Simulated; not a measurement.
# Cost against accuracy in the optics of MnBr2 (model structure)

Settings are changed, step by step, from a base run on MnBr2 (model structure). The cell was made here by substitution or stacking, whether or not such a phase is known.

Program: an electronic-structure code. Level of theory: DFT, PBE+U, plane-wave PAW, default files, scalar-relativistic, independent-particle optical response without local fields. Results are calculated unless marked as measured.

## (1) The structure

The cell holds 3 atoms: 2 Br and 1 Mn. Its edges and angles: a = 3.819 Å, b = 3.819 Å, c = 30.061 Å, α = 90.0°, β = 90.0°, γ = 120.0°. All I replaced by Br in a single layer of MnI2. Vacuum lies along c. The height across the vacuum is the one that the program set for its solve, not the one typed.

## (2) Relaxation

Spectra hang on bond lengths, so the cell is first brought to its minimum.

This step: DFT, PBE+U, plane-wave PAW, default files, scalar-relativistic, relaxation.

input.yaml reads:

```yaml
crystal:
  lattice:
    - [3.81882014, 0.0, 0.0]
    - [-1.90941007, 3.30719526, 0.0]
    - [0.0, 0.0, 19.41]
  atoms:
    - { symbol: Br, position: [0.0, 0.0, 0.58063707] }
    - { symbol: Br, position: [0.66666667, 0.33333333, 0.41936293] }
    - { symbol: Mn, position: [0.33333333, 0.66666667, 0.5], spin: 4.0 }
  periodic: [true, true, false]
magnetization:
  spin_polarized: true
kpoints:
  mp_grid: { grid: [8, 8, 1] }
scf:
  occupations: { method: fermi_dirac, width: 0.05 }
hamiltonian:
  xc: pbe
  pseudopotentials: { kind: paw }
  hubbard: [{ species: Mn, l: d, u_eff: 3.9 }]
output:
  forces: true
  stress: true
relax:
  f_tol: 0.02
  max_steps: 50
  cell: {}
```

On the command line:

```console
dft run input.yaml --threads 4 --pin off --max-ram 8192MiB --backend cpu --events-out ev --progress --plain --runs-dir out
```

Numbers of over 12 decimals in the logs are rounded to 6 here.

Output:

```text
[...]
cell:  # Å, volume = 404.7150 Å³
    - [3.942848, 0, 0]
    - [-1.971424, 3.414607, 0]
    - [0, 0, 30.0606621148]
  atoms:
    - { symbol: Br, position: [8.497572550346903e-19, 0, 0.373456] }
    - { symbol: Br, position: [0.666667, 0.333333, 0.272239] }
    - { symbol: Mn, position: [0.333333, 0.666667, 0.322847] }
[key lines of the parts left out:]
SCF converged after 7 iterations
Magnetization: 5.0000 μB (17.0000 up, 12.0000 down)
Free energy (F): -9467.021048 eV
Fermi energy:    -5.003250 eV
P = ½ c Tr σ = 0.0075 N/m
```

Elapsed: 32 s, on 4 threads of Intel Xeon Platinum 8259CL at 2.50GHz (Skylake/Cascade Lake), shared host; peak memory 0.85 GiB; 1.8 min of CPU time.

With the open boundary the program solves in a cell lengthened to 30.1 Å along the normal; volumes below are of that cell.

Step by step:

```csv
step,energy less that of the first step (eV),largest force component (eV/Å),volume (Å³)
1,0.0000,0.0585,379.65
2,-0.0281,0.0083,393.11
3,-0.0342,0.0631,404.39
4,-0.0247,0.2190,408.67
5,-0.0350,0.0029,404.72
6*,-0.0357,0.0029,404.72
6*,-0.0357,0.0029,404.72
```

Relaxation steps marked * repeat the geometry before them on a plane-wave basis chosen anew for their cell, so energy and pressure can jump there. Relaxation step 4 was tried and not accepted.

Forces are held to the 12 operations that the run works with; a distortion that breaks them can't arise in this run.

```csv
cell as run,before,after,change
a (Å),3.819,3.943,+3.2 %
b (Å),3.819,3.943,+3.2 %
```

The atoms that moved most (Å, along periodic axes as changes of fractional coordinates times the final cell, across vacuum about the mean position):

```csv
atom,dx,dy,dz,length
Br1,0.000,0.000,-0.044,0.044
Br2,0.000,0.000,0.044,0.044
```

The relaxed structure:

```xyz
3
Lattice="3.9428 0.0000 0.0000 -1.9714 3.4146 0.0000 0.0000 0.0000 30.0607" Properties=species:S:1:pos:R:3
Br    0.0000    0.0000   11.2263
Br    1.9714    1.1382    8.1837
Mn    0.0000    2.2764    9.7050
```

The relaxation ends with a largest force component of 0.0029 eV/Å.

## (3) Spectrum

With the density converged, the vertical transitions are summed over the zone.

This step: DFT, PBE+U, plane-wave PAW, default files, scalar-relativistic, independent-particle optical response without local fields.

input.yaml, the sections that differ from step 2:

```yaml
crystal:
  lattice:
    - [3.9428480698, 0.0, 0.0]
    - [-1.9714240349, 3.4146065917, 0.0]
    - [0.0, 0.0, 18.04]
  atoms:
    - { symbol: Br, position: [0.0, 0.0, 0.58433049] }
    - { symbol: Br, position: [0.6666666667, 0.3333333333, 0.41566951] }
    - { symbol: Mn, position: [0.3333333333, 0.6666666667, 0.5], spin: 4.0 }
scf:
  occupations: { method: gaussian, width: 0.02 }
output:
  optics:
    e_range: [0, 10]
    de: 0.05
    sigma: 0.05
    nscf_kmesh: { grid: [15, 15, 1] }
    bands: { spectra_wanted_up_to: 10 }
# magnetization, kpoints, hamiltonian: as in step 2
# relax: removed
```

Output:

```text
[...]
Crystal: 3 atoms, lattice volume = 242.877 Å³
Basis set: ecut = 420 eV, 4789 PW (Γ)
Bands: 21, of which v1, the nominal top of the filled ones, is band 15 counted from 1 (14 counted from 0)
[...]
k-points: 10 of 64
[...]
SCF 1 converged in 14 iterations: F = -9467.021094 eV  dr2 = 2.20e-12
[...]
SCF converged after 14 iterations
Magnetization: 5.0000 μB (17.0000 up, 12.0000 down)
[...]
Free energy (F): -9467.021094 eV
[...]
Fermi energy:    -1.354934 eV
[...]
(head of the table of spectra)
# eps_inf(xx yy zz) = 2.148958 2.148958 2.010028
# eps_inf_bands = all
# eps_inf_summed_bands(xx yy zz) = 2.097298 2.097298 1.959153
# eps_inf_completed(xx yy zz) = 2.148958 2.148958 2.010028
# k_sum = mesh_cells
# eps2_relative_error = 0.0012
# eps_inf_relative_error = 0.0051
# f_sum_n_eff(xx yy zz) = 15.966170 15.966170 16.001685 of n_electrons = 29.000000
# f_sum_n_eff_momentum_only(xx yy zz) = 13.207009 13.207009 13.314312
# n_bands = 39
# n_bands_set_by = photon_energy
# valid_up_to_ev = 14.401459
# evaluated_top_ev = 98.150000
# all_electron_strengths = true
# band_completion = completed
# lanczos_steps = 10
# wanted_up_to_ev = 10.000000
# change_inside_cells = 0.0013 (estimated)
```

Run time: 45 s. Hardware: 4 threads; peak memory 1.2 GiB.

Read-outs, printed or worked out from the files:

| Property | Result |
| --- | --- |
| magnetization | 5 μB |
| absolute magnetization | 5.001 μB |
| site moments | 0.04841, 0.04841, 4.592 μB |
| static polarisability along x | 1.649 Å |
| onset (0.5 % absorbance, or the direct gap if higher) | 4.406 eV |
| strongest absorbance peak | 6.170 eV |
| peak absorbance | 22.57 % |
| least direct gap on the mesh | 3.693 eV |
| bands summed | 39 |
| spectra valid up to | 14.40 eV |
| program's estimate of the k-sum error in Im epsilon | 0.12 % |
| electrons in the f-sum | 15.97 |

The absorbance of the free sheet, E ∥ x or y has structure finer than the step of the table below, so its rows give means over 0.25 eV, whole bins alone (the curve runs from 0 to 10 eV). Peaks (eV: height): 5.300: 13.2, 6.150: 22.1, 7.750: 14.8, 8.700: 11.8.

Absorbance of the free sheet, E ∥ x or y against photon energy; means over each step:

```csv
photon energy (eV),"absorbance of the free sheet, E ∥ x or y (%)"
3.50,2.7e-5
3.75,0.0161
4.00,0.0630
4.25,0.128
4.50,1.57
4.75,4.94
5.00,4.21
5.25,10.4
5.50,8.29
5.75,6.90
6.00,10.3
6.25,17.6
6.50,10.2
6.75,7.32
7.00,7.49
7.25,9.58
7.50,12.2
7.75,13.5
8.00,12.4
8.25,9.52
8.50,8.57
8.75,11.1
9.00,11.2
9.25,10.8
9.50,9.74
9.75,9.01
```

## (4) Spin-orbit coupling

Does spin-orbit coupling matter here? It needs spinor wave functions, so it costs several times more.

This step: DFT, PBE+U, plane-wave PAW, default files, with spin-orbit coupling, independent-particle optical response without local fields.

input.yaml, the sections that differ from step 3:

```yaml
crystal:
  lattice:
    - [3.9428480698, 0.0, 0.0]
    - [-1.9714240349, 3.4146065917, 0.0]
    - [0.0, 0.0, 18.04]
  atoms:
    - { symbol: Br, position: [0.0, 0.0, 0.58433049] }
    - { symbol: Br, position: [0.6666666667, 0.3333333333, 0.41566951] }
    - { symbol: Mn, position: [0.3333333333, 0.6666666667, 0.5], spin: 4.0, spin_axis: [0.0, 0.0, 1.0] }
magnetization:
  noncollinear: true
  spin_orbit: true
hamiltonian:
  xc: pbe
  pseudopotentials: { kind: paw_fr }
  hubbard: [{ species: Mn, l: d, u_eff: 3.9 }]
# kpoints, scf, output: as in step 3
```

Output:

```text
Warning: scf.convergence.dr2_threshold = 1e-7 eV is looser than 1e-11 eV, the default for `output.optics` on PAW and all-electron files: empty levels that such a close leaves unsettled move lines of the spectra; set scf.convergence.dr2_threshold to the tightest value that every SCF of the run reaches
[...]
Crystal: 3 atoms, lattice volume = 242.877 Å³
Basis set: ecut = 420 eV, 4789 PW (Γ)
Bands: 38, of which v1, the nominal top of the filled ones, is band 29 counted from 1 (28 counted from 0)
[...]
k-points: 10 of 64 (time reversal used)
[...]
SCF 1 converged in 13 iterations: F = -9467.892865 eV  dr2 = 7.99e-8
[...]
SCF converged after 13 iterations
Magnetization: |M| = 4.9979 μB,  M = (+0.0000, +0.0000, +4.9979) μB
[...]
Free energy (F): -9467.892865 eV
[...]
Fermi energy:    -1.278647 eV
[...]
(head of the table of spectra)
# eps_inf(xx yy zz) = 2.151789 2.151789 2.011176
# eps_inf_bands = all
# eps_inf_summed_bands(xx yy zz) = 2.092166 2.092166 1.952223
# eps_inf_completed(xx yy zz) = 2.151789 2.151789 2.011176
# k_sum = mesh_cells
# eps2_relative_error = 0.0011
# eps_inf_relative_error = 0.0051
# f_sum_n_eff(xx yy zz) = 15.542565 15.542565 15.569147 of n_electrons = 29.000000
# f_sum_n_eff_momentum_only(xx yy zz) = 12.771691 12.771691 12.874972
# n_bands = 73
# n_bands_set_by = photon_energy
# valid_up_to_ev = 14.021821
# evaluated_top_ev = 97.100000
# all_electron_strengths = true
# band_completion = completed
# lanczos_steps = 11
# wanted_up_to_ev = 10.000000
# change_inside_cells = 0.0016 (estimated)
```

Wall time 2.3 min (4 threads); peak memory 2.1 GiB; 8.4 min of CPU time.

Read-outs, printed or worked out from the files:

| Property | Result |
| --- | --- |
| magnetization | 4.998 μB |
| absolute magnetization | 4.999 μB |
| static polarisability along x | 1.653 Å |
| onset (0.5 % absorbance, or the direct gap if higher) | 4.249 eV |
| strongest absorbance peak | 6.117 eV |
| peak absorbance | 20.02 % |
| least direct gap on the mesh | 3.542 eV |
| bands summed | 73 |
| spectra valid up to | 14.02 eV |
| program's estimate of the k-sum error in Im epsilon | 0.11 % |
| electrons in the f-sum | 15.54 |

The absorbance of the free sheet has structure finer than the step of the table below, so its rows give means over 0.25 eV, whole bins alone (the curve runs from 0 to 10 eV). Peaks (eV: height): base run 5.300: 13.2, 6.150: 22.1, 7.750: 14.8, 8.700: 11.8; spin-orbit coupling 6.100: 19.7, 7.750: 14.9, 9.200: 11.9.

The runs together. Absorbance of the free sheet against photon energy; means over each step:

```csv
photon energy (eV),base run (%),spin-orbit coupling (%)
3.50,2.7e-5,7.8e-4
3.75,0.0161,0.0140
4.00,0.0630,0.0979
4.25,0.128,0.550
4.50,1.57,2.73
4.75,4.94,3.89
5.00,4.21,5.03
5.25,10.4,9.00
5.50,8.29,8.20
5.75,6.90,7.82
6.00,10.3,11.8
6.25,17.6,15.6
6.50,10.2,10.7
6.75,7.32,7.56
7.00,7.49,7.61
7.25,9.58,9.59
7.50,12.2,11.6
7.75,13.5,13.9
8.00,12.4,12.1
8.25,9.52,9.61
8.50,8.57,8.63
8.75,11.1,11.1
9.00,11.2,11.3
9.25,10.8,11.0
9.50,9.74,9.14
9.75,9.01,9.34
```

The static polarisability stays at 1.65 Å, the least direct gap goes from 3.69 to 3.54 eV, the onset goes from 4.41 to 4.25 eV and the strongest peak goes from 6.17 to 6.12 eV, at 3.0 times the base run's time.

## (5) Results

| Item | Value |
| --- | --- |
| static polarisability along x | 1.65 Å |
| onset (0.5 % absorbance, or the direct gap if higher) | 4.41 eV |
| strongest absorbance peak | 6.17 eV |
| peak absorbance | 22.6 % |

In words: The static polarisability changes by under 1 % in “spin-orbit coupling”. The absorbance passes 0.5 % only at 4.41 eV, 0.71 eV above the least direct gap: the lowest transitions are weak or forbidden for this polarisation, or few states take part. Excitons and phonon-assisted transitions are missing, and so are local fields. In the base run ε includes the program's bounded estimate of what the bands above those summed add. The magnetic state comes from one start and need not be the lowest. In the base run the cell is 18.0 Å high, and the in-plane polarisability is (ε − 1) times that height over 4π; a run in another cell uses its own height.

[Logs are printed without paths, hosts, clocks, repeated set-up lines and the standing remarks that a program may print on its own settings, such as how far it seeks lower states.]

[Hosts, paths, dates, database ids (printed as entryN), source tags and the programs' standing remarks are cut or masked in the printed files.]
